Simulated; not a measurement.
**hypothetical CoC: which magnetic order is lowest**

Aim: find out whether hypothetical CoC carries moments, and which collinear order costs least.

Program: an electronic-structure code. Level of theory: PBE; plane-wave spin-polarised DFT, collinear, default PAW files, relaxation of atoms and cell. Results are calculated unless marked as measured.

In doubt: warnings of the run leave room for a lower electronic state (step 2), so energies may not be the lowest and differences between runs may mislead.

## 1. Set-up

The structure is orthorhombic, space group Cmcm (No. 63). Conventional cell: a = 2.792 Å, b = 7.288 Å, c = 2.807 Å, α = 90.00°, β = 90.00°, γ = 90.00°. Nearest to Co lie 7 C at 2.06 to 2.10 Å. Nearest to C lie 2 C at 1.71 Å and 7 Co at 2.06 to 2.10 Å. invented: FeB (Cmcm) with Co for Fe, C for B. Farther neighbours are not listed.

## 2. Coarse relaxation

Cell and atoms are relaxed together, until forces and stress fall under their thresholds.

Input file input.yaml:

```yaml
crystal:
  lattice:
    - [1.395819, -3.644046, 0.0]
    - [1.395819, 3.644046, 0.0]
    - [0.0, 0.0, 2.806888]
  atoms:
    - { symbol: Co, position: [0.85423014, 0.14576986, 0.75], spin: 2.0 }
    - { symbol: Co, position: [0.14576986, 0.85423014, 0.25], spin: 2.0 }
    - { symbol: C, position: [0.56660974, 0.43339026, 0.75] }
    - { symbol: C, position: [0.43339026, 0.56660974, 0.25] }
magnetization:
  spin_polarized: true
kpoints:
  mp_grid: { grid: [12, 12, 10] }
hamiltonian:
  xc: pbe
scf:
  occupations: { method: fermi_dirac, width: 0.1 }
  lower_state_search: "off"
relax:
  adjacent_minimum: "off"
  f_tol: 0.05
  max_steps: 40
  cell: { stress_tol: 0.5 }
```

On the command line:

```
$ dft run input.yaml --threads 2 --pin off --max-ram 5120MiB --backend cpu --events-out ev --progress --plain --runs-dir out
```

Numbers of over 12 decimals in the logs are rounded to 6 here.

The program printed:

```text
Engine: dft, aarch64-unknown-linux-gnu
Pseudopotentials: kind: paw
Pseudopotential: Co, paw, valence charge 17, recommended cutoff 420 eV (normal), Co.paw
Pseudopotential: C, paw, valence charge 4, recommended cutoff 420 eV (normal), C.paw
Functional definition: PBE
  parameter kappa = 0.804
  parameter beta = 0.066725
  exchange = pbe_x(kappa = kappa, mu = beta*pi^2/3)
  correlation = pbe_c(beta = beta)
Crystal: 4 atoms, lattice volume = 28.554 Å³
Basis set: ecut = 420 eV, 553 PW (Γ), exchange–correlation on 54×54×40 points (8 copies of the dense FFT grid, shifted against one another)
Bands: 28, of which v1, the nominal top of the filled ones, is band 21 counted from 1 (20 counted from 0)
Symmetry: 8 space group operations
Space group: Cmcm (ITA 63), of the structure as read, at distance tolerance 3.1e-5 Å
Magnetic group: BNS 63.457 (UNI 555), of the structure as read, at distance tolerance 3.1e-5 Å
k-points: 258 of 1440
Non-local potential: Co, projectors of the file, l = 0: 3, l = 1: 2, l = 2: 3, l = 3: 1
Non-local potential: C, projectors of the file, l = 0: 2, l = 1: 2, l = 2: 1
PAW form: soft (Blöchl's): semilocal exchange-correlation on the pseudo side does not see the compensation charge
PAW one-centre angular grid: Co, 590 points (default); XC on 64 Gauss nodes
PAW one-centre angular grid: C, 110 points (default); XC on 64 Gauss nodes
Initial density: superposition of atomic densities (chi_scale 0.1, normalization cell)
Starting moments: Σ|m| = 4 μB on 2 of 4 sites
Initial wavefunctions: pseudopotential atomic-orbital guess
Functional: x = pbe(κ = 0.804, μ = 0.219515), c = pbe(β = 0.066725)
iter 1 solved again at ethr=7.19e-4 eV; its pass at ethr=3.10e-3 eV (dr2=3.02e-1 eV) is discarded
SCF iter   1: F=—  HF=-10749.520418 eV  |F-HF|=—  |Δ(HF+E_count)|=         —  Δρ=1.00e-1 (↑9.08e-2 ↓1.00e-1)  dr2=3.03e-1  dr2_m=2.24e0  M=1.975 μB ∫|m|=2.148 μB  β_m=0.30  ethr=7.19e-4  ⟨swp⟩=1.0  Hψ=69298  notcnv=0
preconditioner: auto → Kerker (q_TF=auto, 2.910 Å⁻¹)  [metal: Δε(μ)=0.004 eV  Ē_g=10.237 eV  σ=0.100 eV  W_gap=0.01  n_scr=12 (ndim 8)  ℏωp=35.4 eV  f_vac=0.000  D(μ)=3.52/eV (n_scr^D=42)]
spin=Collinear: Kerker preconditioning applied to the charge; magnetization (m = ρ↑ − ρ↓) channel mixes plain (no charge-response kernel on spin).
SCF iter   2: F=—  HF=-10749.724180 eV  |F-HF|=—  |Δ(HF+E_count)|=   2.04e-1  Δρ=8.58e-2 (↑8.34e-2 ↓8.58e-2)  dr2=1.61e-1  dr2_m=1.79e0  M=1.710 μB ∫|m|=1.906 μB  β_m=0.30  ethr=7.19e-4  ⟨swp⟩=2.5  Hψ=19991  notcnv=0
SCF iter   3: F=—  HF=-10749.873115 eV  |F-HF|=—  |Δ(HF+E_count)|=   1.49e-1  Δρ=7.58e-2 (↑7.33e-2 ↓7.58e-2)  dr2=1.13e-2  dr2_m=1.45e0  M=1.475 μB ∫|m|=1.676 μB  β_m=0.30  ethr=3.82e-4  ⟨swp⟩=2.0  Hψ=24347  notcnv=0
SCF iter   4: F=—  HF=-10749.990679 eV  |F-HF|=—  |Δ(HF+E_count)|=   1.18e-1  Δρ=6.86e-2 (↑6.26e-2 ↓6.86e-2)  dr2=1.85e-2  dr2_m=1.12e0  M=1.289 μB ∫|m|=1.489 μB  β_m=0.30  ethr=2.69e-5  ⟨swp⟩=2.4  Hψ=25974  notcnv=0
SCF iter   5: F=—  HF=-10750.070957 eV  |F-HF|=—  |Δ(HF+E_count)|=   8.03e-2  Δρ=5.92e-2 (↑5.52e-2 ↓5.92e-2)  dr2=1.24e-2  dr2_m=8.55e-1  M=1.137 μB ∫|m|=1.329 μB  β_m=0.30  ethr=2.69e-5  ⟨swp⟩=1.6  Hψ=17230  notcnv=0
SCF iter   6: F=—  HF=-10750.124541 eV  |F-HF|=—  |Δ(HF+E_count)|=   5.36e-2  Δρ=5.01e-2 (↑5.01e-2 ↓4.76e-2)  dr2=1.30e-3  dr2_m=6.25e-1  M=1.022 μB ∫|m|=1.203 μB  β_m=0.30  ethr=2.69e-5  ⟨swp⟩=2.3  Hψ=23536  notcnv=0
SCF iter   7: F=—  HF=-10750.165278 eV  |F-HF|=—  |Δ(HF+E_count)|=   4.07e-2  Δρ=4.37e-2 (↑4.37e-2 ↓4.25e-2)  dr2=3.32e-4  dr2_m=4.87e-1  M=0.905 μB ∫|m|=1.076 μB  β_m=0.30  ethr=3.10e-6  ⟨swp⟩=2.2  Hψ=23271  notcnv=0  defer=1
SCF iter   8: F=—  HF=-10750.196476 eV  |F-HF|=—  |Δ(HF+E_count)|=   3.12e-2  Δρ=3.83e-2 (↑3.80e-2 ↓3.83e-2)  dr2=5.80e-4  dr2_m=3.81e-1  M=0.802 μB ∫|m|=0.961 μB  β_m=0.30  ethr=7.90e-7  ⟨swp⟩=2.0  Hψ=25587  notcnv=0  defer=2
[...]
relax step   6: F+E_penalty+E_count = -10751.23964583 eV  Δ(F+E_penalty+E_count) = -8.766e-3 eV  max|allowed force component| = 1.747e-1 eV/Å  Δτ_max = 0.0227 Å  P = +3.318 GPa  Ω = 29.918 Å³  energy of the carried Pulay correction = -4.123e-3 eV  (16 SCF iters, accepted)
relax step   8: F+E_penalty+E_count = -10751.24465163 eV  Δ(F+E_penalty+E_count) = +4.355e-5 eV  max|allowed force component| = 4.565e-3 eV/Å  Δτ_max = 0.0005 Å  P = -0.024 GPa  Ω = 30.167 Å³  energy of the carried Pulay correction = -4.855e-3 eV  (11 SCF iters, accepted)
relax step  10: F+E_penalty+E_count = -10751.47234139 eV  Δ(F+E_penalty+E_count) = -8.230e-2 eV  max|allowed force component| = 9.336e-2 eV/Å  Δτ_max = 0.0118 Å  P = +4.105 GPa  Ω = 30.724 Å³  energy of the carried Pulay correction = -1.411e-3 eV  (17 SCF iters, accepted)
relax step  12: F+E_penalty+E_count = -10751.50775937 eV  Δ(F+E_penalty+E_count) = -1.165e-3 eV  max|allowed force component| = 2.199e-2 eV/Å  Δτ_max = 0.0026 Å  P = +0.177 GPa  Ω = 31.634 Å³  energy of the carried Pulay correction = -4.506e-3 eV  (12 SCF iters, accepted)
relax step  14: F+E_penalty+E_count = -10751.51849589 eV  Δ(F+E_penalty+E_count) = -3.812e-4 eV  max|allowed force component| = 1.559e-2 eV/Å  Δτ_max = 0.0008 Å  P = +0.048 GPa  Ω = 31.734 Å³  energy of the carried Pulay correction = -2.416e-4 eV  (12 SCF iters, accepted)
relax step  15: F+E_penalty+E_count = -10751.51872466 eV  Δ(F+E_penalty+E_count) = -2.288e-4 eV  max|allowed force component| = 1.565e-2 eV/Å  Δτ_max = 0.0000 Å  P = +0.046 GPa  Ω = 31.734 Å³  stress off target by 5.86e-2 GPa  SCF on the basis re-selected at this cell (its energy is not comparable with the rows above)  (5 SCF iters)
basis re-selected at this cell: Δ(F+E_penalty+E_count) = -2.288e-4 eV, ΔP = -0.002 GPa vs the last step (what re-selecting the basis moved, of the pressure what is left beyond the Pulay correction that the steps carried, after the strain that the cell walked since its last selection, with what the two solves' SCF thresholds leave and, on support functions, any second-order correction that the steps lacked; it is no m [...]
SCF converged after 5 iterations
Magnetization: -0.0000 μB (21.0000 up, 21.0000 down)
Absolute magnetization: 0.0000 μB (∫|ρ↑−ρ↓|, with the PAW one-centre terms)
Spin contamination: 0.0000 ħ² per cell (⟨S²⟩ above its minimum at these occupations)
Per-site moments (μB) at R_I (Å): [(-7.94153940005187e-6, 0.787642), (-7.941539399900213e-6, 0.787642), (-2.3743950915514328e-8, 0.614531), (-2.374395096698522e-8, 0.614531)]
Free energy (F): -10751.518725 eV
Harris-Foulkes:  -10751.518725 eV  (|F-HF|=1.16e-10)
Internal energy: -10751.363969 eV  (E = F + TS)
E sigma→0 (E₀):  -10751.441347 eV
Entropy (-TS):   -0.154756 eV (-38.689 meV/atom)
Fermi energy:    18.309981 eV
--- Per-component energies (eV) ---
  E_band       = -432.326539
  E_kinetic    = 1088.591302
  E_local      = -6263.283146  (includes V_loc(G=0)·N_el)
  E_nonlocal   = 973.228409
  E_hartree    = 2649.999194
  E_xc         = -414.004766
  E_vxc        = -529.598629  (∫ρ·V_xc dr)
  E_paw        = -3234.575503  (= ΣΔE_a)
  E_vpaw       = -1001.262968  (= ΣTr[D̂ρ^β])
  E_aug_tail   = 0.000140  (compensation charges beyond the density's cutoff)
  E_ewald      = -5551.319599
  E_smearing   = -0.154756  (= −TS)
  E_closure    = 0.000000  (closes the sum)
  Σ components = -10751.518725   (vs F -10751.518725, Δ=0.00e0)
--- Forces (eV/Å), atoms counted from 1 ---
  atom   1  Co     0.00000000     0.01564581     0.00000000
  atom   2  Co     0.00000000    -0.01564581     0.00000000
  atom   3  C      0.00000000     0.00890398     0.00000000
  atom   4  C      0.00000000    -0.00890398    -0.00000000
  max |Σ_I F_I| component: 5.20e-18 eV/Å
--- Stress (GPa, compression-positive) ---
        0.043609       0.000000       0.000000
        0.000000       0.058645      -0.000000
        0.000000      -0.000000       0.036558
  P = ⅓ Tr σ = 0.0463 GPa (0.463 kbar)
--- Relaxed structure (12 steps of the walk, 12 accepted, 3 SCFs on fresh bases) ---
  F+E_penalty+E_count = -10751.51872466 eV   max|allowed force component| = 1.565e-2 eV/Å   (the final SCF, on the basis selected at the relaxed cell)
  cell:  # Å, volume = 31.7337 Å³
    - [1.811813, -3.468331, 0.0]
    - [1.811813, 3.468331, 0.0]
    - [0.0, 0.0, 2.524977]
  atoms:
    - { symbol: Co, position: [0.832277, 0.167723, 0.75] }
    - { symbol: Co, position: [0.167723, 0.832277, 0.25] }
    - { symbol: C, position: [0.557010, 0.442990, 0.75] }
    - { symbol: C, position: [0.442990, 0.557010, 0.25] }
```

It took 5.2 min on 2 threads of Arm Neoverse V1, shared host; peak memory 0.7 GiB; 10 min of CPU time.

Step by step:

| step | energy less that of the first step (eV) | largest force component (eV/Å) | pressure (GPa) | volume (Å³) |
| --- | --- | --- | --- | --- |
| 1 | 0.0000 | 0.3958 | 16.80 | 28.55 |
| 2 | -0.2395 | 0.8279 | 8.71 | 29.14 |
| 3 | -0.5180 | 0.8325 | 2.90 | 29.58 |
| 4 | -0.7781 | 0.5839 | 2.87 | 29.67 |
| 5 | -0.9229 | 0.3292 | 2.34 | 29.94 |
| 6 | -0.9316 | 0.1747 | 3.32 | 29.92 |
| 7 | -0.9367 | 0.0224 | 0.47 | 30.13 |
| 8 | -0.9366 | 0.0046 | -0.02 | 30.17 |
| 9* | -1.0820 | 0.0050 | 6.43 | 30.17 |
| 10 | -1.1643 | 0.0934 | 4.11 | 30.72 |
| 11 | -1.1986 | 0.1140 | -0.98 | 31.72 |
| 12 | -1.1997 | 0.0220 | 0.18 | 31.63 |
| 13* | -1.2101 | 0.0197 | 0.50 | 31.63 |
| 14 | -1.2105 | 0.0156 | 0.05 | 31.73 |
| 15* | -1.2107 | 0.0156 | 0.05 | 31.73 |

Relaxation steps marked * repeat the geometry before them on a plane-wave basis chosen anew for their cell, so energy and pressure can jump there.

The run keeps the 8 symmetry operations that it works with, so distortions that break them were not tested.

| cell as run | before | after | change |
| --- | --- | --- | --- |
| a (Å) | 3.902 | 3.913 | +0.3 % |
| b (Å) | 3.902 | 3.913 | +0.3 % |
| c (Å) | 2.807 | 2.525 | -10.0 % |
| γ (°) | 138.08 | 124.84 | -9.6 % |
| volume (Å³/atom) | 7.14 | 7.93 | +11.1 % |

The atoms that moved most (Å, as changes of fractional coordinates times the final cell):

| atom | dx | dy | dz | length |
| --- | --- | --- | --- | --- |
| Co1 | 0.000 | 0.152 | 0.000 | 0.152 |
| Co2 | 0.000 | -0.152 | 0.000 | 0.152 |
| C3 | 0.000 | 0.067 | 0.000 | 0.067 |
| C4 | 0.000 | -0.067 | 0.000 | 0.067 |

The relaxation ends with a largest force component of 0.016 eV/Å and a pressure of 0.05 GPa.

## 3. Relaxation

This relaxation starts from the cell in which the run before ended, with a plane-wave basis chosen for that cell.

input.yaml, the sections that differ from step 2:

```yaml
crystal:
  lattice:
    - [1.811813, -3.46833133, 0.0]
    - [1.811813, 3.46833133, 0.0]
    - [0.0, 0.0, 2.52497691]
  atoms:
    - { symbol: Co, position: [0.83227689, 0.16772311, 0.75], spin: 2.0 }
    - { symbol: Co, position: [0.16772311, 0.83227689, 0.25], spin: 2.0 }
    - { symbol: C, position: [0.55700978, 0.44299022, 0.75] }
    - { symbol: C, position: [0.44299022, 0.55700978, 0.25] }
kpoints:
  mp_grid: { grid: [14, 14, 18] }
relax:
  adjacent_minimum: "off"
  f_tol: 0.01
  max_steps: 60
  cell: {}
# magnetization, hamiltonian, scf: as in step 2
```

The program printed:

```text
[...]
Crystal: 4 atoms, lattice volume = 31.734 Å³
Basis set: ecut = 420 eV, 633 PW (Γ), exchange–correlation on 54×54×36 points (8 copies of the dense FFT grid, shifted against one another)
Bands: 28, of which v1, the nominal top of the filled ones, is band 21 counted from 1 (20 counted from 0)
Symmetry: 8 space group operations
[...]
k-points: 570 of 3528
[...]
Starting moments: Σ|m| = 4 μB on 2 of 4 sites
[...]
SCF iter   1: F=—  HF=-10751.676339 eV  |F-HF|=—  |Δ(HF+E_count)|=         —  Δρ=5.43e-2 (↑5.43e-2 ↓5.14e-2)  dr2=1.62e0  dr2_m=3.75e-1  M=2.896 μB ∫|m|=2.994 μB  β_m=0.30  ethr=3.10e-3  ⟨swp⟩=5.3  Hψ=109887  notcnv=0
[...]
SCF iter  19: F=-10751.562258 eV  HF=-10751.562258 eV  |F-HF|=9.55e-10  |Δ(HF+E_count)|=   2.91e-8  Δρ=3.30e-6 (↑1.54e-6 ↓3.30e-6)  dr2=6.98e-10  dr2_m=1.57e-9  M=1.643 μB ∫|m|=1.803 μB  ethr=1.02e-11  ⟨swp⟩=1.3  Hψ=93989  notcnv=0
SCF 1 converged in 19 iterations: F = -10751.562258 eV  dr2 = 6.98e-10
[...]
relax step   1: F+E_penalty+E_count = -10751.56225774 eV  Δ(F+E_penalty+E_count) = +0.000e0 eV  max|allowed force component| = 9.597e-2 eV/Å  Δτ_max = 0.0000 Å  P = +2.498 GPa  Ω = 31.734 Å³  (19 SCF iters, dr2 threshold 1.00e-7 eV, accepted)
[...]
relax step   2: F+E_penalty+E_count = -10751.56399497 eV  Δ(F+E_penalty+E_count) = -1.737e-3 eV  max|allowed force component| = 8.351e-2 eV/Å  Δτ_max = 0.0018 Å  P = +1.299 GPa  Ω = 31.889 Å³  energy of the carried Pulay correction = -4.178e-4 eV  (8 SCF iters, dr2 threshold 4.00e-7 eV, accepted)
[...]
relax step   4: F+E_penalty+E_count = -10751.56473732 eV  Δ(F+E_penalty+E_count) = +1.102e-4 eV  max|allowed force component| = 1.079e-1 eV/Å  Δτ_max = 0.0042 Å  P = +0.212 GPa  Ω = 32.152 Å³  energy of the carried Pulay correction = -1.118e-3 eV  (7 SCF iters, dr2 threshold 4.00e-7 eV, rejected (line search))
[...]
relax step   6: F+E_penalty+E_count = -10751.56498460 eV  Δ(F+E_penalty+E_count) = +4.299e-5 eV  max|allowed force component| = 6.326e-3 eV/Å  Δτ_max = 0.0022 Å  P = +0.007 GPa  Ω = 32.176 Å³  energy of the carried Pulay correction = -1.182e-3 eV  (8 SCF iters, dr2 threshold 9.73e-8 eV, accepted)
[...]
relax step   8: F+E_penalty+E_count = -10751.56625021 eV  Δ(F+E_penalty+E_count) = -1.255e-3 eV  max|allowed force component| = 4.521e-4 eV/Å  Δτ_max = 0.0000 Å  P = +0.056 GPa  Ω = 32.173 Å³  stress off target by 8.94e-2 GPa  SCF on the basis re-selected at this cell (its energy is not comparable with the rows above)  (8 SCF iters)
[...]
relax step  10: F+E_penalty+E_count = -10751.56625227 eV  Δ(F+E_penalty+E_count) = -2.926e-5 eV  max|allowed force component| = 3.224e-5 eV/Å  Δτ_max = 0.0000 Å  P = +0.002 GPa  Ω = 32.184 Å³  stress off target by 3.45e-3 GPa  SCF on the basis re-selected at this cell (its energy is not comparable with the rows above)  (7 SCF iters)
[...]
SCF converged after 7 iterations
Magnetization: 1.7592 μB (21.8796 up, 20.1204 down)
Absolute magnetization: 1.9285 μB (∫|ρ↑−ρ↓|, with the PAW one-centre terms)
[...]
Per-site moments (μB) at R_I (Å): [(0.862074, 0.790708), (0.862074, 0.790708), (-0.00460877, 0.613447), (-0.00460877, 0.613447)]
Free energy (F): -10751.566252 eV
[...]
Internal energy: -10751.432321 eV  (E = F + TS)
E sigma→0 (E₀):  -10751.499286 eV
Entropy (-TS):   -0.133932 eV (-33.483 meV/atom)
Fermi energy:    18.119393 eV
[...]
--- Forces (eV/Å), atoms counted from 1 ---
  atom   1  Co     0.00000000    -0.00000193     0.00000000
  atom   2  Co     0.00000000     0.00000193     0.00000000
  atom   3  C      0.00000000    -0.00003224     0.00000000
  atom   4  C      0.00000000     0.00003224     0.00000000
  max |Σ_I F_I| component: 0.00e0 eV/Å
--- Stress (GPa, compression-positive) ---
        0.003454       0.000000       0.000000
        0.000000       0.002712       0.000000
        0.000000       0.000000      -0.000773
  P = ⅓ Tr σ = 0.0018 GPa (0.018 kbar)
--- Relaxed structure (8 steps of the walk, 7 accepted, 2 SCFs on fresh bases) ---
[...]
cell:  # Å, volume = 32.1843 Å³
    - [1.825935, -3.488985, 0.0]
    - [1.825935, 3.488985, 0.0]
    - [0.0, 0.0, 2.525977]
  atoms:
    - { symbol: Co, position: [0.830962, 0.169038, 0.75] }
    - { symbol: Co, position: [0.169038, 0.830962, 0.25] }
    - { symbol: C, position: [0.556259, 0.443741, 0.75] }
    - { symbol: C, position: [0.443741, 0.556259, 0.25] }
```

Wall time 5.4 min (2 threads); peak memory 0.93 GiB; 10 min of CPU time.

Relaxation path:

| step | energy less that of the first step (eV) | largest force component (eV/Å) | pressure (GPa) | volume (Å³) |
| --- | --- | --- | --- | --- |
| 1 | 0.0000 | 0.0960 | 2.50 | 31.73 |
| 2 | -0.0017 | 0.0835 | 1.30 | 31.89 |
| 3 | -0.0026 | 0.0568 | -0.19 | 32.12 |
| 4 | -0.0025 | 0.1079 | 0.21 | 32.15 |
| 5 | -0.0028 | 0.0129 | 0.00 | 32.14 |
| 6 | -0.0027 | 0.0063 | 0.01 | 32.18 |
| 7 | -0.0027 | 0.0002 | 0.00 | 32.17 |
| 8* | -0.0040 | 0.0005 | 0.06 | 32.17 |
| 9 | -0.0040 | 0.0000 | 0.00 | 32.18 |
| 10* | -0.0040 | 0.0000 | 0.00 | 32.18 |

Relaxation steps marked * repeat the geometry before them on a plane-wave basis chosen anew for their cell, so energy and pressure can jump there. Relaxation step 4 was tried and not accepted.

Forces are held to the 8 operations that the run works with; a distortion that breaks them can't arise in this run.

| conventional cell, symmetrised | before | after | change |
| --- | --- | --- | --- |
| a (Å) | 3.624 | 3.652 | +0.8 % |
| b (Å) | 6.937 | 6.978 | +0.6 % |
| c (Å) | 2.525 | 2.526 | +0.0 % |
| volume (Å³/atom) | 7.93 | 8.05 | +1.4 % |

The relaxed structure:

```xyz
4
Lattice="1.8259 -3.4890 0.0000 1.8259 3.4890 0.0000 0.0000 0.0000 2.5260" Properties=species:S:1:pos:R:3 pbc="T T T"
Co    1.8259   -2.3094    1.8945
Co    1.8259    2.3094    0.6315
C     1.8259   -0.3926    1.8945
C     1.8259    0.3926    0.6315
```

The relaxation ends with a largest force component of 3.2e-5 eV/Å and a pressure of 0.00 GPa.

## 4. Order 1, typed as ferro ++

The first start has every moment pointing the same way.

input.yaml, the sections that differ from step 3:

```yaml
crystal:
  lattice:
    - [1.82593468, -3.48898455, 0.0]
    - [1.82593468, 3.48898455, 0.0]
    - [0.0, 0.0, 2.52597734]
  atoms:
    - { symbol: Co, position: [0.83096188, 0.16903812, 0.75], spin: 2.0 }
    - { symbol: Co, position: [0.16903812, 0.83096188, 0.25], spin: 2.0 }
    - { symbol: C, position: [0.55625912, 0.44374088, 0.75] }
    - { symbol: C, position: [0.44374088, 0.55625912, 0.25] }
checkpoint:
  write: ground.run
  compress: false
  write_wavefunctions: false
  write_every: 100000
# magnetization, kpoints, hamiltonian, scf: as in step 3
# relax: removed
```

The program printed:

```text
[...]
Crystal: 4 atoms, lattice volume = 32.184 Å³
Basis set: ecut = 420 eV, 637 PW (Γ)
Bands: 28, of which v1, the nominal top of the filled ones, is band 21 counted from 1 (20 counted from 0)
Symmetry: 8 space group operations
[...]
k-points: 570 of 3528
[...]
Starting moments: Σ|m| = 4 μB on 2 of 4 sites
[...]
SCF iter   1: F=—  HF=-10751.721653 eV  |F-HF|=—  |Δ(HF+E_count)|=         —  Δρ=5.18e-2 (↑5.18e-2 ↓5.00e-2)  dr2=1.68e0  dr2_m=3.20e-1  M=2.954 μB ∫|m|=3.047 μB  β_m=0.30  ethr=3.10e-3  ⟨swp⟩=5.2  Hψ=109519  notcnv=0
[...]
SCF iter  19: F=-10751.566257 eV  HF=-10751.566257 eV  |F-HF|=2.26e-9  |Δ(HF+E_count)|=   6.02e-8  Δρ=7.32e-6 (↑5.22e-6 ↓7.32e-6)  dr2=6.70e-9  dr2_m=7.85e-9  M=1.759 μB ∫|m|=1.928 μB  ethr=2.38e-10  ⟨swp⟩=1.2  Hψ=82055  notcnv=0
SCF 1 converged in 19 iterations: F = -10751.566257 eV  dr2 = 6.70e-9
[...]
SCF converged after 19 iterations
Magnetization: 1.7594 μB (21.8797 up, 20.1203 down)
Absolute magnetization: 1.9287 μB (∫|ρ↑−ρ↓|, with the PAW one-centre terms)
[...]
Per-site moments (μB) at R_I (Å): [(0.862157, 0.790708), (0.862157, 0.790708), (-0.00460649, 0.613447), (-0.00460649, 0.613447)]
Free energy (F): -10751.566257 eV
[...]
Internal energy: -10751.432328 eV  (E = F + TS)
E sigma→0 (E₀):  -10751.499292 eV
Entropy (-TS):   -0.133930 eV (-33.482 meV/atom)
Fermi energy:    18.119449 eV
[...]
```

Run time: 58 s. Hardware: 2 threads; peak memory 0.87 GiB; 1.9 min of CPU time.

The column dr2 measures how far the density is from self-consistency, as an energy; F and HF (Harris–Foulkes) agree once it is small.

Site moment by atom:

| atom | site moment (μB) |
| --- | --- |
| Co1 | 0.862 |
| Co2 | 0.862 |
| C3 | -0.005 |
| C4 | -0.005 |

The run ends ferromagnetic, with moments up to 0.862 μB.

(Continued in part 2 of 2.)

[Logs and program files are shortened in this print: banners, set-up blocks, solver, clock and traceback lines can be left out without a mark of their own.]

[Logs are printed without paths, hosts, clocks, repeated set-up lines and the standing remarks that a program may print on its own settings, such as how far it seeks lower states.]

[Hosts, paths, dates, database ids (printed as entryN), source tags and the programs' standing remarks are cut or masked in the printed files.]

[Where a cell is said to come from a database of computed structures, the database is the Materials Project.]
